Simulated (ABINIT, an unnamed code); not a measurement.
## Converging GW for Cu2O (Cuprite) in ABINIT

What does each rung of G0W0 on Cu2O (Cuprite) cost, and what does it buy?

Method: LDA and many-body steps on it, plane waves, in ABINIT 10.8.3.

The database entry behind the starting cell differs from later determinations by our own check (0.1 to 0.3 % short, probably kX units), so it need not match the best structure at ambient conditions.

## 1. The starting structure

The structure is cubic, space group Pn-3m (No. 224). The conventional cell has a = 4.260 Å, b = 4.260 Å, c = 4.260 Å, α = 90.00°, β = 90.00°, γ = 90.00°. Nearest to Cu lie 2 O at 1.84 Å. Nearest to O lie 4 Cu at 1.84 Å. Farther neighbours and most contacts between anions are not listed.

The cell and positions come from the Crystallography Open Database and are kept as given unless a step says otherwise.

## 2. Empty states on the mesh, 4×4×4 mesh, 276 bands

This step: ABINIT 10.8.3; DFT, LDA, plane waves, norm-conserving pseudopotentials.

The sums over transitions need many empty states on a uniform mesh; this step solves for them.

Input file run.abi:

```
acell 3*1.0 Angstrom
rprim 
  4.260000000000 0.000000000000 0.000000000000
  0.000000000000 4.260000000000 0.000000000000
  0.000000000000 0.000000000000 4.260000000000
ntypat 2
znucl 29 8
natom 6
typat 1 1 1 1 2 2
xred 
  0.250000000000 0.250000000000 0.250000000000
  0.250000000000 0.750000000000 0.750000000000
  0.750000000000 0.750000000000 0.250000000000
  0.750000000000 0.250000000000 0.750000000000
  0.000000000000 0.000000000000 0.000000000000
  0.500000000000 0.500000000000 0.500000000000
pp_dirpath "pseudos"
pseudos "Cu.upf, O.upf"
ecut 38
ngkpt 4 4 4
nshiftk 1
shiftk 0 0 0
kptopt 1
chksymbreak 0
iscf -2
irdden 1
istwfk *1
nband 276
nbdbuf 24
tolwfr 1e-09
nstep 60
prtvol 0
indata_prefix "in"
outdata_prefix "out"
tmpdata_prefix "tmp"
```

Command:

```
$ OMP_NUM_THREADS=1 mpirun -n 4 abinit run.abi > log
```

Numbers of over 12 decimals in the logs are rounded to 6 here.

Output:

```text
.Version 10.8.3 of ABINIT. v10.8.2 released Aug 2026.

 Symmetries : space group Pn -3 m (#224); Bravais cP (primitive cubic)
[... echo of the input left out ...]
== DATASET  1 ==================================================================
-   mpi_nproc: 4, omp_nthreads: 1 (-1 if OMP is not activated)

--- !DatasetInfo
iteration_state: {dtset: 1, }
dimensions: {natom: 6, nkpt: 10, mband: 276, nsppol: 1, nspinor: 1, nspden: 1, mpw: 5904, }
cutoff_energies: {ecut:  38.0, pawecutdg:  -1.0, }
[...]
4.06125    4.06125    4.06125    4.07980    4.07980    4.07980    4.10036    4.10036
   4.10036    4.14367    4.17839    4.17996    4.18038    4.18519    4.18562    4.18752
   4.21497    4.21855    4.22255    4.22755
 prteigrs : prtvol=0 or 1, do not print more k-points.

== END DATASET(S) ==============================================================
================================================================================

 -outvars: echo values of variables after computation  --------
            nband         276
             nkpt          10
          spgroup         224
 [... the other variables as echoed above ...]

 Calculation completed.
```

Wall time 3.2 min (4 MPI ranks of Arm Neoverse V2, shared host); peak memory 0.61 GiB.

Numbers from this step:

```yaml
gap: 0.5080 eV
k_of_the_valence_top: 0, 0, 0
k_of_the_conduction_bottom: 0, 0, 0
least_direct_gap: 0.5080 eV
k_points_computed: 10
lowest_point_of_the_top_converged_band_above_the_valence_top: 102.2843 eV
```

On this mesh the gap is 0.508 eV.

The density comes from a self-consistent run that is not shown.

## 3. Screening, 4×4×4 mesh, 70 bands, screening to 59.9 eV

The RPA dielectric matrix is built and inverted for each q.

This step: RPA screening on LDA, plane waves, norm-conserving pseudopotentials.

run.abi, as its differences from that of step 2:

```diff
@@ -24,10 +24,11 @@
 chksymbreak 0
-iscf -2
-irdden 1
 istwfk *1
-nband 276
-nbdbuf 24
-tolwfr 1e-09
-nstep 60
-prtvol 0
+occopt 1
+irdwfk 1
+optdriver 3
+nband 70
+ecuteps 2.2
+inclvkb 2
+awtr 1
+symchi 1
 indata_prefix "in"
```

Output:

```text
.Version 10.8.3 of ABINIT. v10.8.2 released Aug 2026.

 Symmetries : space group Pn -3 m (#224); Bravais cP (primitive cubic)
[... echo of the input left out ...]
== DATASET  1 ==================================================================
-   mpi_nproc: 4, omp_nthreads: 1 (-1 if OMP is not activated)

--- !DatasetInfo
iteration_state: {dtset: 1, }
dimensions: {natom: 6, nkpt: 10, mband: 70, nsppol: 1, nspinor: 1, nspden: 1, mpw: 5904, }
cutoff_energies: {ecut:  38.0, pawecutdg:  -1.0, }
electrons: {nelect:   8.80000000E+01, charge:   0.00000000E+00, occopt:   1.00000000E+00, tsmear:   1.00000000E-02, }

 SCREENING: Calculation of the susceptibility and dielectric matrices

 Based on a program developped by R.W. Godby, V. Olevano, G. Onida, and L. Reining.
 Incorporated in ABINIT by V. Olevano, G.-M. Rignanese, and M. Torrent.
.Using double precision arithmetic ; gwpc =  8

[... cell and pseudopotentials left out ...]
--------------------------------------------------------------------------------

 ==== K-mesh for the wavefunctions ====
 Number of points in the irreducible wedge :    10
[... list of points left out ...]
 Together with 48 symmetry operations and time-reversal symmetry
 yields    64 points in the full Brillouin Zone.

 ==== Q-mesh for the screening function ====
 Number of points in the irreducible wedge :    10
[... list of points left out ...]
 Together with 48 symmetry operations and time-reversal symmetry
 yields    64 points in the full Brillouin Zone.

 setmesh: FFT mesh size selected  =    30x   30x   30
          total number of points  =        27000

 vcoul_init : cutoff-mode = AUXILIARY_FUNCTION
 q-points for optical limit:   1
     1)      0.000010    0.000020    0.000030

- screening: taking advantage of time-reversal symmetry
- Maximum band index for partially occupied states nbvw = 44
- Remaining bands to be divided among processors   nbcw = 26
- Number of bands treated by each node ~6

 Number of electrons calculated from density =   88.0000; Expected =   88.0000
 average of density, n =  0.168678
 r_s =    1.1228
 omega_plasma =   39.6172 [eV]

 calculating chi0 at frequencies [eV] :
  1    0.000000E+00    0.000000E+00
  2    0.000000E+00    3.961724E+01

--------------------------------------------------------------------------------
  q-point number  1        q = ( 0.000000, 0.000000, 0.000000) [r.l.u.]
--------------------------------------------------------------------------------
[... chi0 elements left out ...]
 For q-point:  0.000010 0.000020 0.000030
  dielectric constant =  11.3462
  dielectric constant without local fields =  11.8618

  Average fulfillment of the sum rule on Im[epsilon] for q-point    1 :     13.05  [%]
[... wings left out ...]
  q-point number  2        q = ( 0.250000, 0.000000, 0.000000) [r.l.u.]
--------------------------------------------------------------------------------
[... chi0 elements left out ...]
  Average fulfillment of the sum rule on Im[epsilon] for q-point    2 :     19.13  [%]

 [... 8 further q-points ...]
```

Run time: 39 s. Hardware: 4 MPI ranks; peak memory 1.4 GiB; 2.6 min of CPU time.

This step gave:

| Item | Value |
| --- | --- |
| ε∞ with local fields, on this mesh, along the program's q direction | 11.35 |
| the same without local fields | 11.86 |
| plasma frequency | 39.62 eV |
| plane waves in the screening matrix | 81 |

Local fields lower ε∞ by 4 %.

## 4. 70 bands, 59.9 eV

The self-energy is evaluated for the states that the input lists, and the levels follow from it, in one-shot runs by the linearised quasiparticle equation.

This step: G0W0 on LDA, plane waves, norm-conserving pseudopotentials.

run.abi, as its differences from that of step 3:

```diff
@@ -27,8 +27,15 @@
 irdwfk 1
-optdriver 3
+optdriver 4
 nband 70
+gwcalctyp 0
+ecutsigx 38
+symsigma 1
+nkptgw 1
+kptgw 
+  0.0000000000 0.0000000000 0.0000000000
+bdgw 
+  42 47
 ecuteps 2.2
-inclvkb 2
-awtr 1
-symchi 1
+irdscr 1
+ppmodel 1
 indata_prefix "in"
```

Output:

```text
.Version 10.8.3 of ABINIT. v10.8.2 released Aug 2026.

 Symmetries : space group Pn -3 m (#224); Bravais cP (primitive cubic)
[... echo of the input left out ...]
== DATASET  1 ==================================================================
-   mpi_nproc: 4, omp_nthreads: 1 (-1 if OMP is not activated)

--- !DatasetInfo
iteration_state: {dtset: 1, }
dimensions: {natom: 6, nkpt: 10, mband: 70, nsppol: 1, nspinor: 1, nspden: 1, mpw: 5904, }
cutoff_energies: {ecut:  38.0, pawecutdg:  -1.0, }
electrons: {nelect:   8.80000000E+01, charge:   0.00000000E+00, occopt:   1.00000000E+00, tsmear:   1.00000000E-02, }

 SIGMA: Calculation of the GW corrections

 Based on a program developped by R.W. Godby, V. Olevano, G. Onida, and L. Reining.
 Incorporated in ABINIT by V. Olevano, G.-M. Rignanese, and M. Torrent.
.Using double precision arithmetic ; gwpc =  8

[... cell and pseudopotentials left out ...]
--------------------------------------------------------------------------------

 ==== K-mesh for the wavefunctions ====
 Number of points in the irreducible wedge :    10
[... list of points left out ...]
 Together with 48 symmetry operations and time-reversal symmetry
 yields    64 points in the full Brillouin Zone.

 ==== Q-mesh for screening function ====
 Number of points in the irreducible wedge :    10
[... list of points left out ...]
 Together with 48 symmetry operations and time-reversal symmetry
 yields    64 points in the full Brillouin Zone.

 vcoul_init : cutoff-mode = AUXILIARY_FUNCTION
 q-points for optical limit:   1
     1)      0.000010    0.000020    0.000030
 setmesh: FFT mesh size selected  =    48x   48x   48
          total number of points  =       110592

 Number of electrons calculated from density =   88.0000; Expected =   88.0000
 average of density, n =  0.168678
 r_s =    1.1228
 omega_plasma =   39.6172 [eV]

 === KS Band Gaps ===
  >>>> For spin  1
   Minimum direct gap =   0.5079 [eV], located at k-point      :   0.0000  0.0000  0.0000
   Fundamental gap    =   0.5079 [eV], Top of valence bands at :   0.0000  0.0000  0.0000
                                       Bottom of conduction at :   0.0000  0.0000  0.0000
 SIGMA fundamental parameters:
 PLASMON POLE MODEL  1
 number of plane-waves for SigmaX                 5743
 number of plane-waves for SigmaC and W             81
 number of plane-waves for wavefunctions          5743
 number of bands                                    70
 number of independent spin polarizations            1
 number of spinorial components                      1
 number of k-points in IBZ                          10
 number of q-points in IBZ                          10
 number of symmetry operations                      48
 number of k-points in BZ                           64
 number of q-points in BZ                           64
 number of frequencies for dSigma/dE                 9
 frequency step for dSigma/dE [eV]                0.25
 number of omega for Sigma on real axis              0
 max omega for Sigma on real axis  [eV]           0.00
 zcut for avoiding poles [eV]                     0.10

 EPSILON^-1 parameters (SCR file):
 dimension of the eps^-1 matrix on file             81
 dimension of the eps^-1 matrix used                81
 number of plane-waves for wavefunctions          5743
 number of bands                                    70
 number of q-points in IBZ                          10
 number of frequencies                               2
 number of real frequencies                          1
 number of imag frequencies                          1

 matrix elements of self-energy operator (all in [eV])

 Perturbative Calculation

--- !SelfEnergy_ee
iteration_state: {dtset: 1, }
kpoint     : [   0.000,    0.000,    0.000, ]
spin       : 1
KS_gap     :    0.508
QP_gap     :    1.390
Delta_QP_KS:    0.882
data: !SigmaeeData |
     Band     E0 <VxcDFT>   SigX SigC(E0)      Z dSigC/dE  Sig(E)    E-E0       E
       42   5.725 -29.288 -35.274   5.937   0.722  -0.385 -29.324  -0.035   5.689
       43   5.725 -29.288 -35.274   5.937   0.722  -0.385 -29.324  -0.035   5.689
       44   5.725 -29.288 -35.274   5.937   0.722  -0.385 -29.324  -0.035   5.689
       45   6.232 -27.936 -25.506  -1.279   0.735  -0.360 -27.090   0.847   7.079
       46   6.919 -10.402  -6.506  -2.733   0.808  -0.238  -9.463   0.939   7.858
       47   6.919 -10.402  -6.506  -2.733   0.808  -0.238  -9.463   0.939   7.858

== END DATASET(S) ==============================================================
================================================================================

 -outvars: echo values of variables after computation  --------
           etotal      0.0000000000E+00
            nband          70
             nkpt          10
          spgroup         224
 [... the other variables as echoed above ...]

 Calculation completed.
```

Run time: 3.9 s. Hardware: 4 MPI ranks; peak memory 1.4 GiB; 15 s of CPU time.

This step gave:

```
G0W0 gap on the points computed              : 1.390 eV
starting gap on the mesh                     : 0.5080 eV
k of the valence top                         : 0, 0, 0
k of the conduction bottom                   : 0, 0, 0
Z at the valence top                         : 0.722
Z at the conduction bottom                   : 0.735
least direct G0W0 gap on the computed points : 1.390 eV
```

The gap on the mesh goes from 0.51 eV to 1.39 eV, a correction of +0.88 eV.

## 5. Screening, 4×4×4 mesh, 128 bands, screening to 114.3 eV

This step: RPA screening on LDA, plane waves, norm-conserving pseudopotentials.

run.abi, as its differences from that of step 4:

```diff
@@ -27,15 +27,8 @@
 irdwfk 1
-optdriver 4
-nband 70
-gwcalctyp 0
-ecutsigx 38
-symsigma 1
-nkptgw 1
-kptgw 
-  0.0000000000 0.0000000000 0.0000000000
-bdgw 
-  42 47
-ecuteps 2.2
-irdscr 1
-ppmodel 1
+optdriver 3
+nband 128
+ecuteps 4.2
+inclvkb 2
+awtr 1
+symchi 1
 indata_prefix "in"
```

Output:

```text
.Version 10.8.3 of ABINIT. v10.8.2 released Aug 2026.

 Symmetries : space group Pn -3 m (#224); Bravais cP (primitive cubic)
[... echo of the input left out ...]
== DATASET  1 ==================================================================
-   mpi_nproc: 4, omp_nthreads: 1 (-1 if OMP is not activated)

--- !DatasetInfo
iteration_state: {dtset: 1, }
dimensions: {natom: 6, nkpt: 10, mband: 128, nsppol: 1, nspinor: 1, nspden: 1, mpw: 5904, }
cutoff_energies: {ecut:  38.0, pawecutdg:  -1.0, }
electrons: {nelect:   8.80000000E+01, charge:   0.00000000E+00, occopt:   1.00000000E+00, tsmear:   1.00000000E-02, }

 SCREENING: Calculation of the susceptibility and dielectric matrices

 Based on a program developped by R.W. Godby, V. Olevano, G. Onida, and L. Reining.
 Incorporated in ABINIT by V. Olevano, G.-M. Rignanese, and M. Torrent.
.Using double precision arithmetic ; gwpc =  8

[... cell and pseudopotentials left out ...]
--------------------------------------------------------------------------------

 ==== K-mesh for the wavefunctions ====
 Number of points in the irreducible wedge :    10
[... list of points left out ...]
 Together with 48 symmetry operations and time-reversal symmetry
 yields    64 points in the full Brillouin Zone.

 ==== Q-mesh for the screening function ====
 Number of points in the irreducible wedge :    10
[... list of points left out ...]
 Together with 48 symmetry operations and time-reversal symmetry
 yields    64 points in the full Brillouin Zone.

 setmesh: FFT mesh size selected  =    30x   30x   30
          total number of points  =        27000

 vcoul_init : cutoff-mode = AUXILIARY_FUNCTION
 q-points for optical limit:   1
     1)      0.000010    0.000020    0.000030

- screening: taking advantage of time-reversal symmetry
- Maximum band index for partially occupied states nbvw = 44
- Remaining bands to be divided among processors   nbcw = 84
- Number of bands treated by each node ~21

 Number of electrons calculated from density =   88.0000; Expected =   88.0000
 average of density, n =  0.168678
 r_s =    1.1228
 omega_plasma =   39.6172 [eV]

 calculating chi0 at frequencies [eV] :
  1    0.000000E+00    0.000000E+00
  2    0.000000E+00    3.961724E+01

--------------------------------------------------------------------------------
  q-point number  1        q = ( 0.000000, 0.000000, 0.000000) [r.l.u.]
--------------------------------------------------------------------------------
[... chi0 elements left out ...]
 For q-point:  0.000010 0.000020 0.000030
  dielectric constant =  11.4296
  dielectric constant without local fields =  12.0479

  Average fulfillment of the sum rule on Im[epsilon] for q-point    1 :     28.82  [%]
[... wings left out ...]
  q-point number  2        q = ( 0.250000, 0.000000, 0.000000) [r.l.u.]
--------------------------------------------------------------------------------
[... chi0 elements left out ...]
  Average fulfillment of the sum rule on Im[epsilon] for q-point    2 :     36.20  [%]

 [... 8 further q-points ...]
```

Run time: 2.1 min. Hardware: 4 MPI ranks; peak memory 1.8 GiB.

Numbers from this step:

```
ε∞ with local fields, on this mesh, along the program's q direction : 11.43
the same without local fields                                       : 12.05
plasma frequency                                                    : 39.62 eV
plane waves in the screening matrix                                 : 203
```

(Part 1 of 2 ends here.)

[Paths, hosts, dates, memory and timing lines, banners, echoed tables and standing remarks are left out of the program output.]

[Logs are printed without paths, hosts, clocks, repeated set-up lines and the standing remarks that a program may print on its own settings, such as how far it seeks lower states.]

[Runs of the session that timed out or met a known fault of the program may be left out.]

[Hosts, paths, dates, database ids (printed as entryN), source tags and the programs' standing remarks are cut or masked in the printed files.]

[G0W0 gaps are taken among the corrected bands and points alone; a level outside them can change the order at an edge.]

[Where the unnamed code stands beside ABINIT at settings called matched, ABINIT's density can come from a denser mesh and the files from another edition; pairs whose starting gaps differed by over 0.03 eV were left out, so agreement reads better than it is.]
